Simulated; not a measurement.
**Band extrema and thermoelectric coefficients of BAs**

Wanted: the gap, valleys, effective masses and constant-relaxation-time transport of BAs.

Calculated with an electronic-structure code; DFT LDA, scalar-relativistic, plane waves, norm-conserving pseudopotentials.

**Measured values to reproduce.**

For BAs, zinc blende (single crystal grown by chemical vapor transport, 300 K), “Basic Physical Properties of Cubic Boron Arsenide” (2019, arxiv:1911.11281) gives, by UV-visible absorption: band gap (indirect optical gap from absorption edge) 1.82 eV [room-temperature optical absorption edge, not a zero-temperature fundamental gap].

This is a report of a sequence of runs, with most program output left out.

**1. The structure**

Symmetry: F-43m, No. 216, cubic system. The conventional cell has a = 4.777 Å, b = 4.777 Å, c = 4.777 Å, α = 90.00°, β = 90.00°, γ = 90.00°. Nearest to B lie 4 As at 2.07 Å. Nearest to As lie 4 B at 2.07 Å. Farther neighbours are not listed.

**2. A first look on a coarse mesh**

A coarse mesh with broad smearing shows cheaply whether there is a gap and how far the cell is from rest. The later settings follow from it.

File input.yaml:

```yaml
crystal:
  lattice:
    - [0.0, 2.3885, 2.3885]
    - [2.3885, 0.0, 2.3885]
    - [2.3885, 2.3885, 0.0]
  atoms:
    - { symbol: B, position: [0.0, 0.0, 0.0] }
    - { symbol: As, position: [0.75, 0.75, 0.75] }
kpoints:
  mp_grid: { grid: [6, 6, 6] }
hamiltonian:
  xc: lda
  pseudopotentials: { kind: nc }
scf:
  occupations: { method: gaussian, width: 0.05 }
output:
  forces: true
  stress: true
  eigenvalues: true
```

Run with:

```sh
dft run input.yaml --threads 4 --pin off --max-ram 9216MiB --backend cpu --events-out ev --progress --plain --runs-dir out
```

Elapsed: 1.1 s, on 4 threads of Arm Neoverse V1, shared host; peak memory 0.28 GiB; 2.5 s of CPU time.

A gap read on the k-mesh alone can miss the band edges.

Numbers from this step:

```
free energy                         : -2964.2540 eV
pressure                            : -3.895 GPa
energy per atom                     : -1482.1270 eV
volume per atom                     : 13.63 Å³/atom
VBM k                               : 0, 0, 0
CBM k                               : 0, 0.3333, 0.3333
gap on the ground-state mesh        : 1.239 eV
direct gap on the ground-state mesh : 3.262 eV
```

The cell starts stretched (-3.9 GPa), and the mesh shows a gap of 1.24 eV.

**3. Run at the given cell**

The cell keeps its given size, so that the results do not carry the functional's error in volume. Symmetry or small forces leave the ions in place.

input.yaml, the sections that differ from step 2:

```yaml
kpoints:
  mp_grid: { grid: [10, 10, 10] }
scf:
  occupations: { method: gaussian, width: 0.02 }
output:
  forces: true
  stress: true
  eigenvalues: true
  populations: true
# crystal, hamiltonian: as in step 2
```

Wall time 1.8 s (4 threads); peak memory 0.36 GiB.

Numbers from this step:

```yaml
free_energy: -2964.2727 eV
pressure: -3.930 GPa
energy_per_atom: -1482.1364 eV
cbm_k: 0, 0.4, 0.4
gap_on_the_ground_state_mesh: 1.140 eV
direct_gap_on_the_ground_state_mesh: 3.265 eV
```

Between step 2 and this run (k-mesh 10×10×10 and smearing width 0.02 eV) the value for the gap on the ground-state mesh moves from 1.24 eV to 1.14 eV.

**4. Bands over the whole zone**

A mesh of 18×18×18 points at fixed density shows where the extrema lie and feeds the interpolation.

input.yaml, the sections that differ from step 3:

```yaml
kpoints:
  mp_grid: { grid: [10, 10, 10] }
  band_path:
    path:
      - [[0.0, 0.0, 0.0], [-0.5, -0.5, 0.0], [-0.375, -0.375, 0.25]]
      - [[-0.375, 0.0, 0.375], [0.0, 0.0, 0.0], [0.0, 0.0, 0.5], [-0.5, -0.25, 0.25], [-0.5, -0.5, 0.0]]
    npoints: 8
scf:
  occupations: { method: gaussian, width: 0.01 }
  n_extra_bands: 8
output:
  eigenvalues: true
  boltztrap: { nscf_kmesh: [18, 18, 18] }
checkpoint:
  read: start.run
  write: ck
  compress: false
  write_wavefunctions: false
  write_every: 100000
# crystal, hamiltonian: as in step 3
```

Elapsed: 7.1 s, on 4 threads; peak memory 0.41 GiB; 28 s of CPU time.

The electronic bands at the labelled points (eV, zero at the Fermi level of the run; v1 is the highest filled band, c1 the lowest empty one):

```
    point     v3     v2     v1    c1    c2     c3     c4
        Γ  -0.57  -0.57  -0.57  2.69  2.69   2.69   4.08
  halfway  -4.64  -3.27  -3.27  1.05  3.92   6.78   6.78
        X  -8.98  -4.64  -4.64  0.78  0.88  10.68  10.68
  halfway  -8.87  -5.48  -4.49  0.98  2.19  10.04  10.12
        U  -8.60  -6.53  -4.04  1.44  4.92   8.60   9.10
jump to K  -8.60  -6.53  -4.04  1.44  4.92   8.60   9.10
  halfway  -5.68  -4.34  -1.70  3.38  4.32   5.18   6.36
        Γ  -0.57  -0.57  -0.57  2.69  2.69   2.69   4.08
  halfway  -5.49  -1.71  -1.71  2.47  4.07   4.07   7.25
        L  -9.31  -2.38  -2.38  2.11  4.21   4.21   8.18
  halfway  -8.80  -5.11  -3.64  3.36  4.18   6.84   8.40
        W  -8.49  -6.06  -5.77  4.64  5.29   6.15   6.49
  halfway  -8.77  -5.38  -5.27  2.32  2.35   9.07   9.31
        X  -8.98  -4.64  -4.64  0.78  0.88  10.68  10.68
```

On this path the gap is indirect, 1.15 eV, with the valence top at Γ and the conduction bottom between Γ and X. The least direct gap is 3.26 eV.

**5. Search between mesh points**

An extremum need not lie on a mesh point. Small steps around each candidate give slope and curvature, and a Newton step moves towards the true extremum.

input.yaml, the sections that differ from step 4:

```yaml
kpoints:
  mp_grid: { grid: [10, 10, 10] }
output:
  eigenvalues: true
  eigenstates:
    kpoints:
      - [0.0, 0.388888889, 0.388888889]
      - [0.0, 0.41294515, 0.41294515]
      - [0.024056261, 0.388888889, 0.41294515]
      - [0.024056261, 0.41294515, 0.388888889]
      - [0.017010345, 0.405899234, 0.42290958]
      - [-0.017010345, 0.405899234, 0.388888889]
      - [0.017010345, 0.42290958, 0.405899234]
      - [-0.017010345, 0.388888889, 0.405899234]
      - [0.034020691, 0.405899234, 0.405899234]
      - [0.0, 0.371878543, 0.405899234]
      - [0.0, 0.364832628, 0.364832628]
      - [-0.024056261, 0.388888889, 0.364832628]
      - [-0.024056261, 0.364832628, 0.388888889]
      - [-0.017010345, 0.371878543, 0.354868198]
      - [0.017010345, 0.371878543, 0.388888889]
      - [-0.017010345, 0.354868198, 0.371878543]
      - [0.017010345, 0.388888889, 0.371878543]
      - [-0.034020691, 0.371878543, 0.371878543]
      - [0.0, 0.405899234, 0.371878543]
# crystal, hamiltonian, scf, checkpoint: as in step 4
```

Wall time 2.1 s (4 threads); peak memory 0.35 GiB.

**6. Search between mesh points**

input.yaml, the sections that differ from step 5:

```yaml
output:
  eigenvalues: true
  eigenstates:
    kpoints:
      - [0.0, 0.399877052, 0.399877052]
      - [0.0, 0.407895806, 0.407895806]
      - [0.008018754, 0.399877052, 0.407895806]
      - [0.008018754, 0.407895806, 0.399877052]
      - [0.005670115, 0.405547167, 0.411217283]
      - [-0.005670115, 0.405547167, 0.399877052]
      - [0.005670115, 0.411217283, 0.405547167]
      - [-0.005670115, 0.399877052, 0.405547167]
      - [0.01134023, 0.405547167, 0.405547167]
      - [0.0, 0.394206937, 0.405547167]
      - [0.0, 0.391858299, 0.391858299]
      - [-0.008018754, 0.399877052, 0.391858299]
      - [-0.008018754, 0.391858299, 0.399877052]
      - [-0.005670115, 0.394206937, 0.388536822]
      - [0.005670115, 0.394206937, 0.399877052]
      - [-0.005670115, 0.388536822, 0.394206937]
      - [0.005670115, 0.399877052, 0.394206937]
      - [-0.01134023, 0.394206937, 0.394206937]
      - [0.0, 0.405547167, 0.394206937]
# crystal, kpoints, hamiltonian, scf, checkpoint: as in step 5
```

Run time: 2.1 s. Hardware: 4 threads; peak memory 0.35 GiB; 7.9 s of CPU time.

**7. Effective masses**

Central differences along 13 directions give the curvature at each extremum. Two step lengths are used, which the caption names.

input.yaml, the sections that differ from step 6:

```yaml
output:
  eigenvalues: true
  eigenstates:
    kpoints:
      - [0.0, 0.400223476, 0.400223476]
      - [0.0, 0.403264609, 0.403264609]
      - [0.003041133, 0.400223476, 0.403264609]
      - [0.003041133, 0.403264609, 0.400223476]
      - [0.002150406, 0.402373882, 0.404524287]
      - [-0.002150406, 0.402373882, 0.400223476]
      - [0.002150406, 0.404524287, 0.402373882]
      - [-0.002150406, 0.400223476, 0.402373882]
      [... 98 more points cut here ...]
# crystal, kpoints, hamiltonian, scf, checkpoint: as in step 6
```

Wall time 4.4 s (4 threads); peak memory 0.36 GiB.

Numbers from this step:

- gap: 1.140 eV
- least direct gap at the extrema: 3.265 eV

Principal masses from central differences at 0.008 and 0.03 1/Å; none where several bands meet, where no mass tensor could be fitted or where the gap at the point is too small for a parabola. Band extrema:

```
      band     point  k1      k2      k3  valleys in the zone  degeneracy  E - E_VBM (eV)  direct gap there (eV)  m1 (m_e)  m2 (m_e)  m3 (m_e)  DOS mass of one valley (m_e)  conductivity mass (m_e)  non-parabolicity (1/eV)
conduction  Γ-X 0.80   0  0.4002  0.4002                    6           1            1.14                  4.984     0.215     0.215      1.12                         0.373                    0.295                        -
   valence         Γ   0       0       0                    1           3               0                  3.265         -         -         -                             -                        -                        -
```

Cartesian directions of the cell. Directional masses, by row:

```
      band     point  branch from the edge  offset from the edge (eV)  m along 100 (m_e)  m along 010 (m_e)  m along 001 (m_e)  m along 110 (m_e)  m along 101 (m_e)  m along 011 (m_e)  m along 111 (m_e)
conduction  Γ-X 0.80                     1                          0               1.12              0.216              0.216               0.36               0.36              0.215              0.295
   valence         Γ                     1                          0              0.234              0.234              0.234                1.9                1.9                1.9              0.563
   valence         Γ                     2                          0              0.234              0.234              0.234              0.234              0.234              0.234              0.563
   valence         Γ                     3                          0              0.225              0.225              0.225              0.122              0.122              0.122              0.106
```

The band alignment (eV, zero at the valence-band maximum):

```
                     energy (eV)
conduction Γ-X 0.80         1.14
          valence Γ         0.00
          valence Γ         0.00
          valence Γ         0.00
```

The refined gap is 1.140 eV, within a few meV of the value on the ground-state mesh. The valence top is threefold here, which spin–orbit coupling would split.

[end of part 1 of 2]

[Launcher and loader lines and one remark on files are left out of these logs.]

[Logs are printed without paths, hosts, clocks, repeated set-up lines and the standing remarks that a program may print on its own settings, such as how far it seeks lower states.]

[Hosts, paths, dates, database ids (printed as entryN), source tags and the programs' standing remarks are cut or masked in the printed files.]
